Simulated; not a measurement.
# F_i (8-fold void) in LiF (Fm-3m), charge +1, part 2 of 2

One charge state (+1) of a self-interstitial in LiF (Fm-3m), run in a cell of 54 host atoms with 1 F put in.

Plane-wave PAW DFT, PBEsol and HSE06; relaxation and single points of a defect supercell at fixed charge in a uniform background.

So far: Set-up; Geometry, PBEsol.

## Step 3: Geometry, HSE06

Level of this step: plane-wave PAW DFT, HSE06; relaxation of all atoms of a supercell at fixed charge in a uniform background; PAW set soft_1.

A change of functional changes the forces, most of all where a carrier localises, so the structure is relaxed again under HSE06.

The sampling is now the zone centre alone.

The input, qp1.hrelax/input.yaml:

```yaml
crystal:
  checkpoint: "../qp1.relax_smeared.run"
  host: checkpoint
total_charge: 1
basis:
  ecutwfc: 420
  xc_grid: 2
hamiltonian:
  xc: hse06
  pseudopotentials: { kind: paw, paw: { folder: soft_1 } }
kpoints:
  mp_grid: { grid: [1, 1, 1] }
scf:
  occupations: { method: fermi_dirac, width: 0.01 }
  max_iter: 100
output:
  forces: true
  charged_corrections:
    epsilon: 2.09
    static_epsilon: 9.46
    defect_position: [0.083333, 0.75, 0.75]
relax:
  f_tol: 0.03
  max_steps: 40
  escape_saddle: false
checkpoint:
  read: "../qp1.relax_smeared.run"
  write: "../qp1.hrelax.run"
  compress: false
  write_wavefunctions: true
  write_every: 100000
```

On the command line:

```console
dft run input.yaml --threads 8 --pin off --max-ram 18841MiB --backend cpu --events-out ev --progress --plain --runs-dir out
```

Numbers of over 12 decimals in the logs are rounded to 6 here.

The program printed:

```text
[...]
Warning: checkpoint.read: hamiltonian.xc differs: saved pbesol, current hse06; the SCF iterates under this deck's functional from the saved state
crystal.checkpoint: the structure is that of <dir>, a `relax` run, at its step 20: its result, under pbesol at a charge of 1 e; 55 atoms read, 0 with a starting moment; this deck's functional is hse06; crystal.structure_sha256 for this input is
exact exchange: scf.exx.singularity resolves to wigner_seitz, which cuts the screened interaction at the faces of the exchange supercell's Wigner-Seitz cell, so that each pair interacts once, at the shortest of its separations (the periodic images that this [...]
[...]
Crystal: 55 atoms, lattice volume = 434.138 Å³
Basis set: ecut = 420 eV, 8441 PW (Γ), exchange–correlation on 120×120×120 points (8 copies of the dense FFT grid, shifted against one another)
Bands: 193, of which v1, the nominal top of the filled ones, is band 138 counted from 1 (137 counted from 0)
Symmetry: 1 space group operations
[...]
k-points: 1
[...]
SCF iter   7: F=-28241.655687 eV  HF=-28241.655687 eV  |F-HF|=6.97e-9  |Δ(HF+E_count)|=   1.81e-8  Δρ=1.60e-6  dr2=8.46e-9  ethr=5.83e-11  ⟨swp⟩=3.0  Hψ=411  notcnv=0
SCF 1 converged in 7 iterations: F = -28241.655687 eV  dr2 = 8.46e-9
[...]
Exchange kernel: α = 0.2500, screened, ω = 0.2079 Å⁻¹, Wigner–Seitz truncation, v(0) = 756.1773 eV·Å³, q-mesh 1×1×1, nearest image of the exchange supercell L = 8.50 Å, pair-density grid 36×36×36, without the augmentation charges, whose exchange is taken in [...]
Frozen-core exchange: fock
[...]
SCF iter  11: F=-28238.995518 eV  HF=-28238.995572 eV  |F-HF|=5.40e-5  |Δ(HF+E_count)|=   5.14e-5  Δρ=6.80e-5  dr2=1.64e-5  ethr=1.54e-9  ⟨swp⟩=4.0  Hψ=419  notcnv=0
SCF 2 stopped early in 11 iterations: F = -28238.995518 eV  dr2 = 1.64e-5
  Residual-converged pass: ⟨swp⟩=3.0  Hψ=370  notcnv=0  max |occ|·‖R‖ = 5.8e-6 eV (tolerance 6.7e-6 eV)  dr2=1.64e-5  dr2_onsite=8.33e-7  max |Δocc| = 0.0e0
hybrid outer 1: dexx = +8.022e-2 eV, tail = 1.60e-4 eV
SCF iter   1: F=—  HF=-28238.997075 eV  |F-HF|=—  |Δ(HF+E_count)|=         —  Δρ=4.87e-5  dr2=4.19e-6  ethr=2.91e-7  ⟨swp⟩=6.0  Hψ=486  notcnv=0
[...]
SCF iter   5: F=-28238.997078 eV  HF=-28238.997078 eV  |F-HF|=2.92e-8  |Δ(HF+E_count)|=   5.86e-8  Δρ=4.28e-6  dr2=4.68e-8  ethr=1.07e-10  ⟨swp⟩=3.0  Hψ=343  notcnv=0
SCF 3 converged in 5 iterations: F = -28238.997078 eV  dr2 = 4.68e-8
[...]
hybrid outer 2: dexx = +2.625e-6 eV, tail = 1.30e-7 eV, Δε = 2.83e-3 eV (about 9.54e-5 eV left of the loop's levels), ΔF = 1.31e-2 eV/Å (tail 1.52e-3)
relax step   1: F+E_penalty+E_count = -28238.99707812 eV  Δ(F+E_penalty+E_count) = +0.000e0 eV  max|allowed force component| = 5.894e-1 eV/Å  Δτ_max = 0.0000 Å  (23 SCF iters, accepted)
[...]
relax step   2: F+E_penalty+E_count = -28239.03307412 eV  Δ(F+E_penalty+E_count) = -3.600e-2 eV  max|allowed force component| = 4.370e-1 eV/Å  Δτ_max = 0.0257 Å  (13 SCF iters, dr2 threshold 2.17e-5 eV, accepted)
relax step   3: F+E_penalty+E_count = -28239.06228495 eV  Δ(F+E_penalty+E_count) = -2.921e-2 eV  max|allowed force component| = 1.176e-1 eV/Å  Δτ_max = 0.0727 Å  (19 SCF iters, dr2 threshold 1.19e-5 eV, accepted)
relax step   4: F+E_penalty+E_count = -28239.07395184 eV  Δ(F+E_penalty+E_count) = -1.167e-2 eV  max|allowed force component| = 1.951e-2 eV/Å  Δτ_max = 0.0285 Å  (17 SCF iters, dr2 threshold 1.00e-6 eV, accepted)
[...]
relax step   5: F+E_penalty+E_count = -28239.07395184 eV  Δ(F+E_penalty+E_count) = -4.820e-9 eV  max|allowed force component| = 1.942e-2 eV/Å  Δτ_max = 0.0000 Å  (4 SCF iters, accepted)
hybrid SCF converged: 2 outer / 4 inner (+0 warm-up), last move |dexx| = 1.49e-10 eV, tail = 2.60e-9 eV
Stability not checked: this state was not tested for a lower state beside it, because the functional holds exact exchange (a hybrid, or Hartree-Fock), whose exchange loop this test does not read (fock_operator; see scf.lower_state_search)
Free energy (F): -28239.073952 eV
[...]
Internal energy: -28239.073952 eV  (E = F + TS)
E sigma→0 (E₀):  -28239.073952 eV
Fermi energy:    1.224524 eV
[...]
--- Forces (eV/Å), atoms counted from 1 ---
  atom   1  Li     0.00644763     0.00198589    -0.00085444
  atom   2  F     -0.00029163    -0.00768128     0.00760969
  [... 2 atoms left out ...]
  atom   5  Li     0.00238941    -0.01009942     0.01045578
  [... 6 atoms left out ...]
  atom  12  F     -0.00009079     0.01305309    -0.01298727
  atom  13  Li     0.01573674     0.01052305    -0.01021455
  [... 2 atoms left out ...]
  atom  16  F      0.00015391    -0.00931411     0.00935122
  atom  17  Li     0.00077457    -0.01238922     0.00013432
  atom  18  F     -0.01725651    -0.01309606    -0.01668148
  [... 16 atoms left out ...]
  atom  35  Li    -0.00155373    -0.00029362     0.01222769
  [... 1 atom left out ...]
  atom  37  Li     0.00665040     0.00093810    -0.00178162
  [... 16 atoms left out ...]
  atom  54  F     -0.01551965     0.01567258     0.01227589
  atom  55  F      0.00003138     0.00827709    -0.00791032
  max |Σ_I F_I| component: 6.84e-5 eV/Å
--- Charged-cell corrections in eV (Makov–Payne, q = +1.000 e, ε = 9.460) ---
[...]
E_corr1          = +0.290309  (monopole, q²α_M/2εL)
[...]
--- Band table (eV) ---
[...]
guard bands above this table: 18 of the run's 193 bands. The solve was not asked for them (output.publish_guard_bands: true or output.eigenvalues: true publishes all)
--- Relaxed structure (5 steps of the walk, 5 accepted, 0 SCFs on fresh bases) ---
  F+E_penalty+E_count = -28239.07395184 eV   max|allowed force component| = 1.942e-2 eV/Å
  atoms:
    - { symbol: Li, position: [0.002246, -0.001566, -0.000911] }
    - { symbol: F, position: [0.166454, 0.167369, 0.167788] }
    [... 2 atoms left out ...]
    - { symbol: Li, position: [-0.007653, 0.010308, 0.672982] }
    [... 6 atoms left out ...]
    - { symbol: F, position: [0.166453, 0.463612, 0.871544] }
    - { symbol: Li, position: [-0.009825, 0.674330, 0.013301] }
    [... 2 atoms left out ...]
    - { symbol: F, position: [0.166461, 0.858830, 0.476311] }
    - { symbol: Li, position: [-0.048314, 0.669076, 0.665859] }
    - { symbol: F, position: [0.171339, 0.834214, 0.834985] }
    [... 16 atoms left out ...]
    - { symbol: Li, position: [0.381153, 0.669367, 0.666152] }
    [... 1 atom left out ...]
    - { symbol: Li, position: [0.668287, -0.001566, -0.000908] }
    [... 16 atoms left out ...]
    - { symbol: F, position: [0.827590, 0.834200, 0.834976] }
    - { symbol: F, position: [0.166462, 0.656468, 0.678669] }
```

It took 60 s on 8 threads of Arm Neoverse V2, shared host; peak memory 0.99 GiB.

Step by step:

```csv
step,energy less that of the first step (eV),largest force component (eV/Å)
1,0.0000,0.5894
2,-0.0360,0.4370
3,-0.0652,0.1176
4,-0.0769,0.0195
5,-0.0769,0.0194
```

The atoms that moved most (Å):

```csv
atom,dx,dy,dz,length
F12,0.000,-0.062,0.062,0.087
F16,0.000,0.042,-0.042,0.060
Li25,-0.001,-0.007,-0.034,0.034
Li7,0.001,0.033,0.007,0.034
Li21,-0.001,-0.030,-0.015,0.033
Li3,0.001,0.015,0.030,0.033
Li29,-0.029,0.006,-0.006,0.030
Li13,0.029,0.005,-0.006,0.030
```

The largest force component ends at 0.0194 eV/Å, within the tolerance of 0.03 eV/Å. The energy fell by 0.08 eV.

Neighbours of F55 at the end:

```csv
atom,distance (Å)
F12,1.639
F16,1.720
Li17,1.829
Li35,1.830
F28,2.484
F54,2.484
F10,2.485
F18,2.485
Li29,2.510
Li13,2.510
```

## Step 4: Single point on the relaxed structure

This run also reports how far each state near the gap is spread.

The input, qp1.hyb/input.yaml:

```yaml
crystal:
  checkpoint: "../qp1.hrelax.run"
  host: checkpoint
total_charge: 1
basis:
  ecutwfc: 420
  xc_grid: 2
hamiltonian:
  xc: hse06
  pseudopotentials: { kind: paw, paw: { folder: soft_1 } }
kpoints:
  mp_grid: { grid: [1, 1, 1] }
scf:
  occupations: { method: fermi_dirac, width: 0.01 }
  max_iter: 100
output:
  forces: true
  charged_corrections:
    epsilon: 2.09
    static_epsilon: 9.46
    defect_position: [0.083333, 0.75, 0.75]
  eigenvalues: true
  eigenstates: { localisation: true }
  populations: true
checkpoint:
  read: "../qp1.hrelax.run"
  write: "../qp1.hyb.run"
  compress: false
  write_wavefunctions: false
  write_every: 100000
```

The program printed:

```text
[...]
Crystal: 55 atoms, lattice volume = 434.138 Å³
Basis set: ecut = 420 eV, 8441 PW (Γ), exchange–correlation on 120×120×120 points (8 copies of the dense FFT grid, shifted against one another)
Bands: 193, of which v1, the nominal top of the filled ones, is band 138 counted from 1 (137 counted from 0)
Symmetry: 1 space group operations
[...]
k-points: 1
[...]
Stability of the state it starts from, as read at its close in the unpolarized treatment: not read, because the functional holds exact exchange (a hybrid, or Hartree-Fock), whose exchange loop this test does not read (fock_operator)
[...]
Frozen-core exchange: fock
[...]
SCF iter   2: F=-28239.073952 eV  HF=-28239.073952 eV  |F-HF|=1.05e-8  |Δ(HF+E_count)|=   1.30e-9  Δρ=1.70e-6  dr2=1.10e-8  ethr=3.36e-12 (applied; sched 1.07e-12)  ⟨swp⟩=3.0  Hψ=347  notcnv=0
SCF 1 converged in 2 iterations: F = -28239.073952 eV  dr2 = 1.10e-8
[...]
atom  37  Li     0.00665067     0.00093799    -0.00178152
  [... 16 atoms left out ...]
  atom  54  F     -0.01551588     0.01567349     0.01227109
  atom  55  F      0.00003144     0.00830716    -0.00794044
  max |Σ_I F_I| component: 4.01e-5 eV/Å
--- Charged-cell corrections in eV (Makov–Payne, q = +1.000 e, ε = 2.090 of the electrons, 9.460 with the ions) ---
[...]
E_corr1          = +1.314032  (monopole, q²α_M/2εL)
  F Makov-Payne    = n/a  (the rows are of the electrons' constant alone; dft place-levels tells what screens the charge)
[...]
--- Band table (eV) ---
[...]
--- Löwdin populations: 55 sites ---
  site symbol       q [e]
     0     Li      2.2060
     1      F      7.6895
  [... 2 atoms left out ...]
     4     Li      2.2041
  [... 6 atoms left out ...]
    11      F      7.2926
    12     Li      2.2030
  [... 2 atoms left out ...]
    15      F      7.3823
    16     Li      2.1979
    17      F      7.7407
  [... 16 atoms left out ...]
    34     Li      2.1979
  [... 1 atom left out ...]
    36     Li      2.2060
  [... 16 atoms left out ...]
    53      F      7.7407
    54      F      7.0489
  spilling = 0.004601 (of n_electrons = 276.000000)
[key lines of the parts left out:]
Free energy (F): -28239.073952 eV
Fermi energy:    1.224523 eV
```

It took 10 s on 8 threads; peak memory 0.99 GiB.

In the SCF lines HF is the Harris–Foulkes energy and dr2 the Hartree energy of the density residual, in eV; the loop may stop once dr2 is under the threshold and the program's other checks hold. Hψ counts applications of the Hamiltonian.

From eigenstates.tsv, first k-point; energies on the run's zero. The participation number counts the atoms that a state is spread over, of 55; bands count from 0.

```csv
spin,band,energy (eV),occupation,participation,largest share on,share
both,132,-0.471,2.00,13.9,F46,0.12
both,133,-0.452,2.00,14.6,F32,0.08
both,134,-0.449,2.00,13.2,F36,0.12
both,135,-0.406,2.00,24.8,F4,0.05
both,136,-0.404,2.00,26.5,F20,0.05
both,137,-0.390,2.00,25.3,F46,0.05
both,138,2.835,0.00,3.2,F55,0.42
both,139,11.312,0.00,54.0,Li13,0.02
both,140,12.759,0.00,42.2,F12,0.05
both,141,12.814,0.00,41.7,F2,0.04
both,142,12.867,0.00,42.9,Li53,0.05
```

Under HSE06 at the zone centre alone, the highest filled state is spread over 25 of 55 atoms, and the lowest empty one, 3.23 eV above it, is spread over 3 of 55 atoms.

Valence electrons by atom (Löwdin), nearest atoms first, with the excess over far atoms of the same element, which can also hold differences between inequivalent host sites (the log counts sites from 0):

```csv
atom,distance from the centre (Å),electrons,excess
F55,1.00,7.049,-0.687
F54,1.77,7.741,0.005
F18,1.78,7.741,0.005
Li5,1.81,2.204,-0.002
Li13,1.83,2.203,-0.003
F16,1.90,7.382,-0.354
F12,2.00,7.293,-0.443
Li17,2.07,2.198,-0.008
```

## Step 5: Single point

The energy is taken again at one point at (¼, ¼, ¼), on the same structure.

The sampling is now one point at (¼, ¼, ¼).

qp1.hybq/input.yaml, as its differences from qp1.hyb/input.yaml of step 4:

```diff
@@ -11,3 +11,3 @@
 kpoints:
-  mp_grid: { grid: [1, 1, 1] }
+  mp_grid: { grid: [1, 1, 1], shift: [0.25, 0.25, 0.25] }
 scf:
@@ -22,7 +22,5 @@
   eigenvalues: true
-  eigenstates: { localisation: true }
-  populations: true
 checkpoint:
   read: "../qp1.hrelax.run"
-  write: "../qp1.hyb.run"
+  write: "../qp1.hybq.run"
   compress: false
```

The program printed:

```text
[...]
Warning: kpoints.mp_grid.shift: disabling space-group detection — at a shift other than 0 and half a step a hybrid functional's run that is held to the crystal's symmetry can end above its lowest state, and by default nothing tells of it, so the full k-mesh [...]
[...]
Crystal: 55 atoms, lattice volume = 434.138 Å³
Basis set: ecut = 420 eV, 8441 PW (Γ), exchange–correlation on 120×120×120 points (8 copies of the dense FFT grid, shifted against one another)
Bands: 193, of which v1, the nominal top of the filled ones, is band 138 counted from 1 (137 counted from 0)
Symmetry: 1 space group operations
k-points: 1
[...]
SCF iter   5: F=-28241.821319 eV  HF=-28241.821353 eV  |F-HF|=3.39e-5  |Δ(HF+E_count)|=   1.10e-4  Δρ=1.31e-4  dr2=4.07e-5  ethr=1.68e-7  ⟨swp⟩=6.0  Hψ=370  notcnv=0
SCF 1 stopped early in 5 iterations: F = -28241.821319 eV  dr2 = 4.07e-5
[...]
Frozen-core exchange: fock
[...]
Internal energy: -28239.290494 eV  (E = F + TS)
E sigma→0 (E₀):  -28239.290494 eV
Fermi energy:    1.206390 eV
[...]
--- Forces (eV/Å), atoms counted from 1 ---
  atom   1  Li     0.00567853     0.00239160    -0.00030701
  atom   2  F     -0.00029331    -0.00772719     0.00765807
  [... 2 atoms left out ...]
  atom   5  Li     0.00041437    -0.00913589     0.01088329
  [... 6 atoms left out ...]
  atom  12  F     -0.00009249     0.00563225    -0.00556840
  atom  13  Li     0.01379463     0.01115987    -0.00910531
  [... 2 atoms left out ...]
  atom  16  F      0.00015747    -0.00436361     0.00440090
  atom  17  Li    -0.00320225    -0.01145857     0.00144559
  atom  18  F     -0.01356608    -0.01181506    -0.01578151
  [... 16 atoms left out ...]
  atom  35  Li     0.00240942    -0.00159986     0.01130205
  [... 1 atom left out ...]
  atom  37  Li     0.00692913     0.00075334    -0.00202030
  [... 16 atoms left out ...]
  atom  54  F     -0.01499637     0.01703386     0.01376318
  atom  55  F      0.00002893     0.01100894    -0.01064340
  max |Σ_I F_I| component: 4.08e-5 eV/Å
[...]
E_corr1          = +1.314032  (monopole, q²α_M/2εL)
[...]
--- Band table (eV) ---
[...]
[key lines of the parts left out:]
Free energy (F): -28239.290494 eV
```

Elapsed: 47 s, on 8 threads; peak memory 1.3 GiB.

Under HSE06 at one point at (¼, ¼, ¼) the largest force component on this structure is 0.02 eV/Å. Filled and empty levels lie 3.26 eV apart.

From the caveats of place-levels on the HSE06 run of this state at one point at (¼, ¼, ¼), each cut to its opening words:

- charge +1: how wide its charge is, is not read beside other atoms or cores, and a band state would take no correction
- charge +1: its displacements don't fall off away from the defect: farther atoms stand 0.02 Å off the host's places

## Step 6: Outcome

- charge: +1
- total moment: none, the run has no spin polarisation
- energy gained in the first finished relaxation of this state as set up: 5.65 eV, from the start as set up
- largest displacement from the places given at the start (HSE06): 1.01 Å, counted against the far atoms
- neighbours of F55 (HSE06): F 1.64, F 1.72, Li 1.83, Li 1.83, F 2.48, F 2.48, F 2.48, F 2.48, Li 2.51, Li 2.51 Å
- correction by place-levels, image charge and alignment (HSE06): 0.53 eV
- highest filled state at the first k-point: spread over 25 of 55 atoms
- lowest empty state at the first k-point: 3.23 eV above it, spread over 3 of 55 atoms

What this shows: At charge +1 the cell relaxes by 5.65 eV from its start (a figure that depends in part on that start) in its first finished relaxation; after the last one (HSE06) atoms stand up to 1.01 Å from the places given at the start; at the first k-point the highest filled state is spread over 25 of 55 atoms and the lowest empty one lies 3.23 eV above it. place-levels (HSE06) holds charge +1 at 0 μB, and puts (+1/0) at 1.45 eV above the valence top, with a gap of 11.55 eV. The energy fell by 5.652 eV from the randomly displaced start; against the sites as typed, F55 ends farthest off, by 0.99 Å, once the mean shift is taken out. F55 ends 1.00 Å from where it was put, so the defect's name tells the start alone. Under HSE06, from the first step to the last the energy fell by 0.077 eV, and the largest move was 0.09 Å (F12). Fixed occupations did not converge here, and a width of 0.01 eV did. Limits: one k-point off the zone centre stands for the whole zone; the images are only 8.5 Å apart.

[Logs are printed without paths, hosts, clocks, repeated set-up lines and the standing remarks that a program may print on its own settings, such as how far it seeks lower states.]

[Hosts, paths, dates, database ids (printed as entryN), source tags and the programs' standing remarks are cut or masked in the printed files.]

[A defect's name tells the site on which it was built; relaxed atoms can leave that site.]

[For some hosts the program warned that the k-mesh of the response run may be too coarse for force constants and the static dielectric constant; such warnings are not shown here.]
